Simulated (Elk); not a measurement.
# LaFeO3: moments or none

Wanted: the moments of LaFeO3 and the energy gained by spin polarisation.

Program: Elk 11.2.3 (patched build). Level of theory: PBE; all-electron APW+lo, Dirac cores, scalar-relativistic bands. Results are calculated unless marked as measured.

The database entry behind the starting cell is an old determination (1943), so it need not match the best structure at ambient conditions.

## Step 1: Starting point

The structure is cubic, space group Pm-3m (No. 221). Conventional cell: a = 3.890 Å, b = 3.890 Å, c = 3.890 Å, α = 90.00°, β = 90.00°, γ = 90.00°. Nearest to La lie 12 O at 2.75 Å. Fe has 6 O at 1.95 Å nearest. Nearest to O lie 2 Fe at 1.95 Å and 4 La at 2.75 Å. Farther neighbours and most contacts between anions are not listed.

## Step 2: Order 1, typed as ferro +

The parallel start comes first: it fits the smallest cell, keeps the most symmetry and shows whether parallel moments form.

Moments are seeded by fields in the spheres (the last three columns under atoms), set against the wanted direction and reduced each loop.

File elk.in:

```
tasks
  0

xctype
  20

rgkmax
  7.0

nempty
  20

swidth
  0.005

reducebf
  0.6

epsengy
  1e-05

maxscl
  100

lmaxi
  3

spinpol
  .true.

sppath
  './'

avec
  7.35103462479 0.00000000000 0.00000000000
  0.00000000000 7.35103462479 0.00000000000
  0.00000000000 0.00000000000 7.35103462479

atoms
  3
  'La.in'
  1
  0.0000000000 0.0000000000 0.0000000000   0.000000 0.000000 0.000000
  'Fe.in'
  1
  0.5000000000 0.5000000000 0.5000000000   0.000000 0.000000 -0.600000
  'O.in'
  3
  0.5000000000 0.5000000000 0.0000000000   0.000000 0.000000 0.000000
  0.0000000000 0.5000000000 0.5000000000   0.000000 0.000000 0.000000
  0.5000000000 0.0000000000 0.5000000000   0.000000 0.000000 0.000000

ngridk
  6 6 6
```

Command:

```sh
$ OMP_NUM_THREADS=2 elk
```

Numbers of over 12 decimals in the logs are rounded to 6 here.

What it wrote:

```text
Warning(gndstate): core states of species 1 leak from the muffin-tin :   0.2147602862E-03

--- INFO.OUT ---
┌─────────────────────────┐
│ Elk code version 11.2.3 │
└─────────────────────────┘

All units are atomic (Hartree, Bohr, etc.)

┌─────────────────────────────────────────────────┐
│ Ground-state run starting from atomic densities │
└─────────────────────────────────────────────────┘

Lattice vectors :
   7.351034625       0.000000000       0.000000000
   0.000000000       7.351034625       0.000000000
   0.000000000       0.000000000       7.351034625

Reciprocal lattice vectors :
  0.8547348268       0.000000000       0.000000000
   0.000000000      0.8547348268       0.000000000
   0.000000000       0.000000000      0.8547348268

Unit cell volume      :    397.2330777
Brillouin zone volume :   0.6244450107

Muffin-tin inner radius fraction :   0.1000000000E-01

Nuclei treated as point charges

Species : 1 (La)
 parameters loaded from : La.in
 name : lanthanum
 nuclear charge    :   -57.00000000
 electronic charge :    57.00000000
 atomic mass :    253209.2366
 muffin-tin radius :    2.800000000
 number of radial points in muffin-tin :   1393
 inner part over the whole radius :   0.9924947902E-02
 number on inner part of muffin-tin    :    996
 approximate nuclear radius :   0.9226798129E-04
 number of mesh points to nuclear radius :    505
 atomic positions (lattice), magnetic fields (Cartesian) :
  1 :   0.00000000  0.00000000  0.00000000    0.00000000  0.00000000  0.00000000

Species : 2 (Fe)
 parameters loaded from : Fe.in
 name : iron
 nuclear charge    :   -26.00000000
 electronic charge :    26.00000000
 atomic mass :    101799.2075
 muffin-tin radius :    2.071724179
 number of radial points in muffin-tin :    993
 inner part over the whole radius :   0.9862943250E-02
 number on inner part of muffin-tin    :    697
 approximate nuclear radius :   0.7160107270E-04
 number of mesh points to nuclear radius :    335
 atomic positions (lattice), magnetic fields (Cartesian) :
  1 :   0.50000000  0.50000000  0.50000000    0.00000000  0.00000000 -0.60000000

Species : 3 (O)
 parameters loaded from : O.in
 name : oxygen
 nuclear charge    :   -8.000000000
 electronic charge :    8.000000000
 atomic mass :    29165.12205
 muffin-tin radius :    1.553793134
 number of radial points in muffin-tin :    593
 inner part over the whole radius :   0.9924950873E-02
 number on inner part of muffin-tin    :    406
 approximate nuclear radius :   0.5115538663E-04
 number of mesh points to nuclear radius :    175
 atomic positions (lattice), magnetic fields (Cartesian) :
  1 :   0.50000000  0.50000000  0.00000000    0.00000000  0.00000000  0.00000000
  2 :   0.00000000  0.50000000  0.50000000    0.00000000  0.00000000  0.00000000
  3 :   0.50000000  0.00000000  0.50000000    0.00000000  0.00000000  0.00000000

Total number of atoms per unit cell :    5
Total muffin-tin volume :    176.3387190
 ratio of muffin-tin to unit cell volume :   0.4439175106

Spin treatment :
 spin-polarised
 global magnetic field (Cartesian) :    0.000000000       0.000000000       0.000000000
 collinear magnetisation in z-direction

Number of Bravais lattice symmetries :   48
Number of crystal symmetries         :   48
Crystal has inversion symmetry
Real symmetric eigensolver will be used

k-point grid :      6     6     6
k-point offset :    0.000000000       0.000000000       0.000000000
k-point set is reduced with full crystal symmetry group
Total number of k-points :       20

Muffin-tin radius times maximum |G+k| :    7.000000000
 using average radius
Maximum |G+k| for APW functions       :    3.671417152
Maximum (1/2)|G+k|²                   :    6.739651954
Maximum |G| for potential and density :    12.00000000
Constant for pseudocharge density :    8
 order of it for each species :   15  15  15
 order of it for pair densities of each species (exact exchange by exxq0 0: 15) :   15  12   5
Radial integration step length :    1

G-vector grid sizes :     30    30    30
Number of G-vectors :    11633

Maximum angular momentum used for
 APW functions            :    8
 outer part of muffin-tin :    6
 inner part of muffin-tin :    3

Total nuclear charge    :   -107.0000000
Total core charge       :    62.00000000
Total valence charge    :    45.00000000
Total excess charge     :    0.000000000
Total electronic charge :    107.0000000

Effective Wigner radius, rₛ :   0.9605596500

Number of empty states         :    100
Total number of valence states :    246
Total number of core states    :     62

Third-order local-orbitals added for an l without core states : T
Total number of local-orbitals :     60

Exchange-correlation functional :     20     0     0
 Perdew-Burke-Ernzerhof, Phys. Rev. Lett. 77, 3865 (1996)
 gradient requirement :    1
 generalised gradient approximation (GGA)

Smearing type :    3
 Fermi-Dirac
Smearing width :   0.5000000000E-02
Effective electronic temperature (K) :    1578.875124

Mixing type :    3
 Broyden mixing, J. Phys. A: Math. Gen. 17, L317 (1984)

Kohn-Sham potential initialised from atomic data

┌──────────────────────────────┐
│ Self-consistent loop started │
└──────────────────────────────┘

┌─────────────────┐
│ Loop number : 1 │
└─────────────────┘

Energies :
 Fermi                       :     0.216417
 sum of occupied eigenvalues :     -6100.8054082679
 electron kinetic            :      10607.440646767
 core electron kinetic       :      10365.021526058
 Coulomb                     :     -20319.089245723
 Coulomb potential           :     -16329.226353383
 nuclear-nuclear             :     -1087.9614033814
 electron-nuclear            :     -22155.942182657
 Hartree                     :      2924.8143403153
 Madelung                    :     -12154.476069031
 xc potential                :     -378.85228766243
 xc effective B-field        :    -0.200662
 external B-field            :      0.000000
 exchange                    :     -280.90985183573
 correlation                 :     -5.152121
 electron entropic           :    -0.48086128822114E-02
 total energy                :     -9997.7153799548
 (external B-field energy excluded from total)

Density of states at Fermi energy :    55.76459434
 (states/Hartree/unit cell)

Estimated indirect band gap :   0.6166299787E-02
 from k-point 12 to k-point 7
Estimated direct band gap   :   0.1160223793E-01
 at k-point 12

Charges :
 core                        :    62.00000000
 valence                     :    45.00000000
 interstitial                :    6.919821802
 muffin-tins (core leakage)
  species : 1 (La)
   atom 1                    :    54.08986849     (  0.2267835787E-03)
  species : 2 (Fe)
[...]
species : 3 (O)
   atom 1                    :   0.5997326026E-01
   atom 2                    :   0.5997326026E-01
   atom 3                    :   0.5997326026E-01
 total in muffin-tins        :    3.266502319
 total moment                :    3.419542902

┌─────────────────┐
│ Loop number : 2 │
└─────────────────┘

Energies :
 Fermi                       :     0.216267
 sum of occupied eigenvalues :     -6100.7355371126
 electron kinetic            :      10603.893927938
 core electron kinetic       :      10362.902316943
 Coulomb                     :     -20319.199466154
 Coulomb potential           :     -16329.009194984
 nuclear-nuclear             :     -1087.9614033814
 electron-nuclear            :     -22156.377618871
 Hartree                     :      2925.1395560979
 Madelung                    :     -12154.694868662
 xc potential                :     -375.47024173509
 xc effective B-field        :    -0.200024
 external B-field            :      0.000000
 exchange                    :     -280.90530688717
 correlation                 :     -5.152811
 electron entropic           :    -0.48040716226520E-02
 total energy                :     -10001.368460533
 (external B-field energy excluded from total)

Density of states at Fermi energy :    55.72167381
 (states/Hartree/unit cell)

Estimated indirect band gap :   0.6162474434E-02
 from k-point 12 to k-point 7
Estimated direct band gap   :   0.1138320543E-01
 at k-point 12

Charges :
 core                        :    62.00000000
 valence                     :    45.00000000
 interstitial                :    6.932768361
 muffin-tins (core leakage)
  species : 1 (La)
   atom 1                    :    54.09686139     (  0.2264981207E-03)
  species : 2 (Fe)
   atom 1                    :    23.68261575     ( -0.2173606024E-06)
  species : 3 (O)
   atom 1                    :    7.429251499     ( -0.7784925726E-07)
   atom 2                    :    7.429251499     ( -0.7784925726E-07)
   atom 3                    :    7.429251499     ( -0.7784925726E-07)
 total in muffin-tins        :    100.0672316
 total calculated charge     :    106.9992793
 total charge                :    107.0000000
 error                       :   0.7206708732E-03

Moments :
 interstitial                :   0.1516516089
 muffin-tins
  species : 1 (La)
   atom 1                    :   0.4891527423E-02
  species : 2 (Fe)
   atom 1                    :    3.077046297
  species : 3 (O)
   atom 1                    :   0.6056869848E-01
   atom 2                    :   0.6056869848E-01
   atom 3                    :   0.6056869848E-01
 total in muffin-tins        :    3.263643920
 total moment                :    3.415295529

RMS change in Kohn-Sham potential (target) :    2.702551822     (  0.1000000000E-05)
Absolute change in total energy (target)   :    3.653080578     (  0.1000000000E-04)

[... loops 3 to 22 left out ...]

┌──────────────────┐
│ Loop number : 23 │
└──────────────────┘

Energies :
 Fermi                       :     0.383603
 sum of occupied eigenvalues :     -6084.8152654102
 electron kinetic            :      10609.249299723
 core electron kinetic       :      10364.355749285
 Coulomb                     :     -20319.892371181
 Coulomb potential           :     -16321.744996542
 nuclear-nuclear             :     -1087.9614033814
 electron-nuclear            :     -22164.767331386
 Hartree                     :      2932.8363635873
 Madelung                    :     -12159.019872910
 xc potential                :     -372.15547763208
 xc effective B-field        :    -0.164091
 external B-field            :      0.000000
 exchange                    :     -280.60020005609
 correlation                 :     -5.176242
 electron entropic           :    -0.50031507243854E-02
 total energy                :     -9996.4245164811
 (external B-field energy excluded from total)

Density of states at Fermi energy :    57.58865902
 (states/Hartree/unit cell)

Estimated indirect band gap :   0.7962266306E-02
 from k-point 4 to k-point 6
Estimated direct band gap   :   0.1491809019E-01
 at k-point 12

Charges :
 core                        :    62.00000000
 valence                     :    45.00000000
 interstitial                :    7.355124246
 muffin-tins (core leakage)
  species : 1 (La)
   atom 1                    :    54.41203650     (  0.2147603418E-03)
  species : 2 (Fe)
   atom 1                    :    24.22262344     ( -0.2173616664E-06)
  species : 3 (O)
   atom 1                    :    7.003405270     ( -0.7331272656E-07)
   atom 2                    :    7.003405270     ( -0.7331272656E-07)
   atom 3                    :    7.003405270     ( -0.7331272656E-07)
 total in muffin-tins        :    99.64487575
 total calculated charge     :    106.9995157
 total charge                :    107.0000000
 error                       :   0.4842533920E-03

Moments :
 interstitial                :   0.1082992646
 muffin-tins
  species : 1 (La)
   atom 1                    :   0.6446930997E-02
  species : 2 (Fe)
   atom 1                    :    2.793336948
  species : 3 (O)
   atom 1                    :   0.8177957018E-01
   atom 2                    :   0.8177957018E-01
   atom 3                    :   0.8177957018E-01
 total in muffin-tins        :    3.045122590
 total moment                :    3.153421855

RMS change in Kohn-Sham potential (target) :   0.2050307152E-06 (  0.1000000000E-05)
Absolute change in total energy (target)   :   0.7381016985E-05 (  0.1000000000E-04)

Convergence targets achieved

┌──────────────────┐
│ Loop number : 24 │
└──────────────────┘

Energies :
 Fermi                       :     0.383603
 sum of occupied eigenvalues :     -6084.8152676084
 electron kinetic            :      10609.249296757
 core electron kinetic       :      10364.355748071
 Coulomb                     :     -20319.892369799
 Coulomb potential           :     -16321.744994498
 nuclear-nuclear             :     -1087.9614033814
 electron-nuclear            :     -22164.767330894
 Hartree                     :      2932.8363644764
 Madelung                    :     -12159.019872550
 xc potential                :     -372.15547791648
 xc effective B-field        :    -0.164092
 external B-field            :      0.000000
 exchange                    :     -280.60020040200
 correlation                 :     -5.176242
 electron entropic           :    -0.50031365840181E-02
 total energy                :     -9996.4245183715
 (external B-field energy excluded from total)

Density of states at Fermi energy :    57.58847662
 (states/Hartree/unit cell)

Estimated indirect band gap :   0.7962295384E-02
 from k-point 4 to k-point 6
Estimated direct band gap   :   0.1491808726E-01
 at k-point 12

Charges :
 core                        :    62.00000000
 valence                     :    45.00000000
 interstitial                :    7.355124257
 muffin-tins (core leakage)
  species : 1 (La)
   atom 1                    :    54.41203630     (  0.2147602862E-03)
  species : 2 (Fe)
   atom 1                    :    24.22262334     ( -0.2173615119E-06)
  species : 3 (O)
   atom 1                    :    7.003405367     ( -0.7331300367E-07)
   atom 2                    :    7.003405367     ( -0.7331300367E-07)
   atom 3                    :    7.003405367     ( -0.7331300367E-07)
 total in muffin-tins        :    99.64487574
 total calculated charge     :    106.9995157
 total charge                :    107.0000000
 error                       :   0.4842532201E-03

Moments :
 interstitial                :   0.1082995231
 muffin-tins
  species : 1 (La)
   atom 1                    :   0.6446886687E-02
  species : 2 (Fe)
   atom 1                    :    2.793342051
  species : 3 (O)
   atom 1                    :   0.8177961670E-01
   atom 2                    :   0.8177961670E-01
   atom 3                    :   0.8177961670E-01
 total in muffin-tins        :    3.045127788
 total moment                :    3.153427311

┌──────────────────────────────┐
│ Self-consistent loop stopped │
└──────────────────────────────┘

Warning : core states of species 1 leak from the muffin-tin :   0.2147602862E-03

Wrote STATE.OUT
```

Elapsed: 6.4 min, on 2 threads of Arm Neoverse V2, shared host; peak memory 0.34 GiB; 13 min of CPU time.

Spin moment in the muffin-tin sphere by atom:

| atom | spin moment in the muffin-tin sphere (μB) |
| --- | --- |
| La1 | 0.01 |
| Fe2 | 2.79 |
| O3 | 0.08 |
| O4 | 0.08 |
| O5 | 0.08 |

Numbers from this step:

* density of states at the Fermi level: 2.116 states/eV/cell
* moment between the spheres: 0.1083 μB
* magnetization: 3.153 μB
* final state: ferromagnetic

After 24 cycles the largest moment stands at 2.79 μB.

(Part 1 of 2 ends here.)

[Logs and program files are shortened in this print: banners, set-up blocks, solver, clock and traceback lines can be left out without a mark of their own.]

[Logs are printed without paths, hosts, clocks, repeated set-up lines and the standing remarks that a program may print on its own settings, such as how far it seeks lower states.]

[Hosts, paths, dates, database ids (printed as entryN), source tags and the programs' standing remarks are cut or masked in the printed files.]

[Where a cell is said to come from a database of computed structures, the database is the Materials Project.]
